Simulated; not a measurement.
Records of electronic-structure calculations.

```yaml
crystal:
  lattice:
    - [12.536233, 0.0, 0.0]
    - [0.0, 5.015496, 0.0]
    - [0.0, 0.0, 8.500977]
  atoms:
    - { symbol: Sr, position: [0.170175, 0.25, 0.131904] }
    - { symbol: Sr, position: [0.329825, 0.75, 0.631904] }
    - { symbol: Sr, position: [0.670175, 0.25, 0.368096] }
    - { symbol: Sr, position: [0.829825, 0.75, 0.868096] }
    - { symbol: I, position: [0.391847, 0.25, 0.376976] }
    - { symbol: I, position: [0.377536, 0.25, 0.880563] }
    - { symbol: I, position: [0.122464, 0.75, 0.380563] }
    - { symbol: I, position: [0.877536, 0.25, 0.619437] }
    - { symbol: I, position: [0.891847, 0.25, 0.123024] }
    - { symbol: I, position: [0.108153, 0.75, 0.876976] }
    - { symbol: I, position: [0.622464, 0.75, 0.119437] }
    - { symbol: I, position: [0.608153, 0.75, 0.623024] }
basis:
  ecutwfc: 500
  xc_grid: 2
hamiltonian:
  xc: r2scan
  pseudopotentials: { kind: paw, paw: { folder: soft_1 } }
kpoints:
  mp_grid: { grid: [3, 6, 3] }
scf:
  occupations: { method: fermi_dirac, width: 0.01 }
  max_iter: 150
output:
  forces: true
  stress: true
relax:
  f_tol: 0.01
  max_steps: 60
  cell: {}
checkpoint:
  write: "../r2scan.run"
  compress: false
  write_wavefunctions: false
  write_every: 100000
# title: SrI2 (Pnma) as a reference phase
# method: plane-wave PAW DFT, r2SCAN; relaxation of a reference phase for chemical potentials; PAW set soft_1
# program: unnamed code
# settings: cutoff 500 eV, 3×6×3 k-mesh, smearing width 0.01 eV, PAW set soft 1
# cost: 1 run, 1.8 min in all on 4 threads of Arm Neoverse V1, shared host (the runs of this entry)
# formation energy from Sr (fcc) and I (solid I2 (Cmce)): -1.957 eV/atom
# volume per atom, start and end: 44.54 and 43.88 Å³
# cell vectors at the end, lengths: 12.468, 4.979, 8.483 Å
```

Wall times in the study that this comes from, which may hold more runs than are used here (cell relaxation, r2SCAN, cutoff 500 eV), all on 2 threads of Arm Neoverse V2, shared host:

| formula | atoms | k-mesh | wall time |
| --- | --- | --- | --- |
| Sr | 1 | 11×11×11 | 8.9 s |
| I | 4 | 7×7×3 | 83 s |

[Logs are printed without paths, hosts, clocks, repeated set-up lines and the standing remarks that a program may print on its own settings, such as how far it seeks lower states.]

[Hosts, paths, dates, database ids (printed as entryN), source tags and the programs' standing remarks are cut or masked in the printed files.]
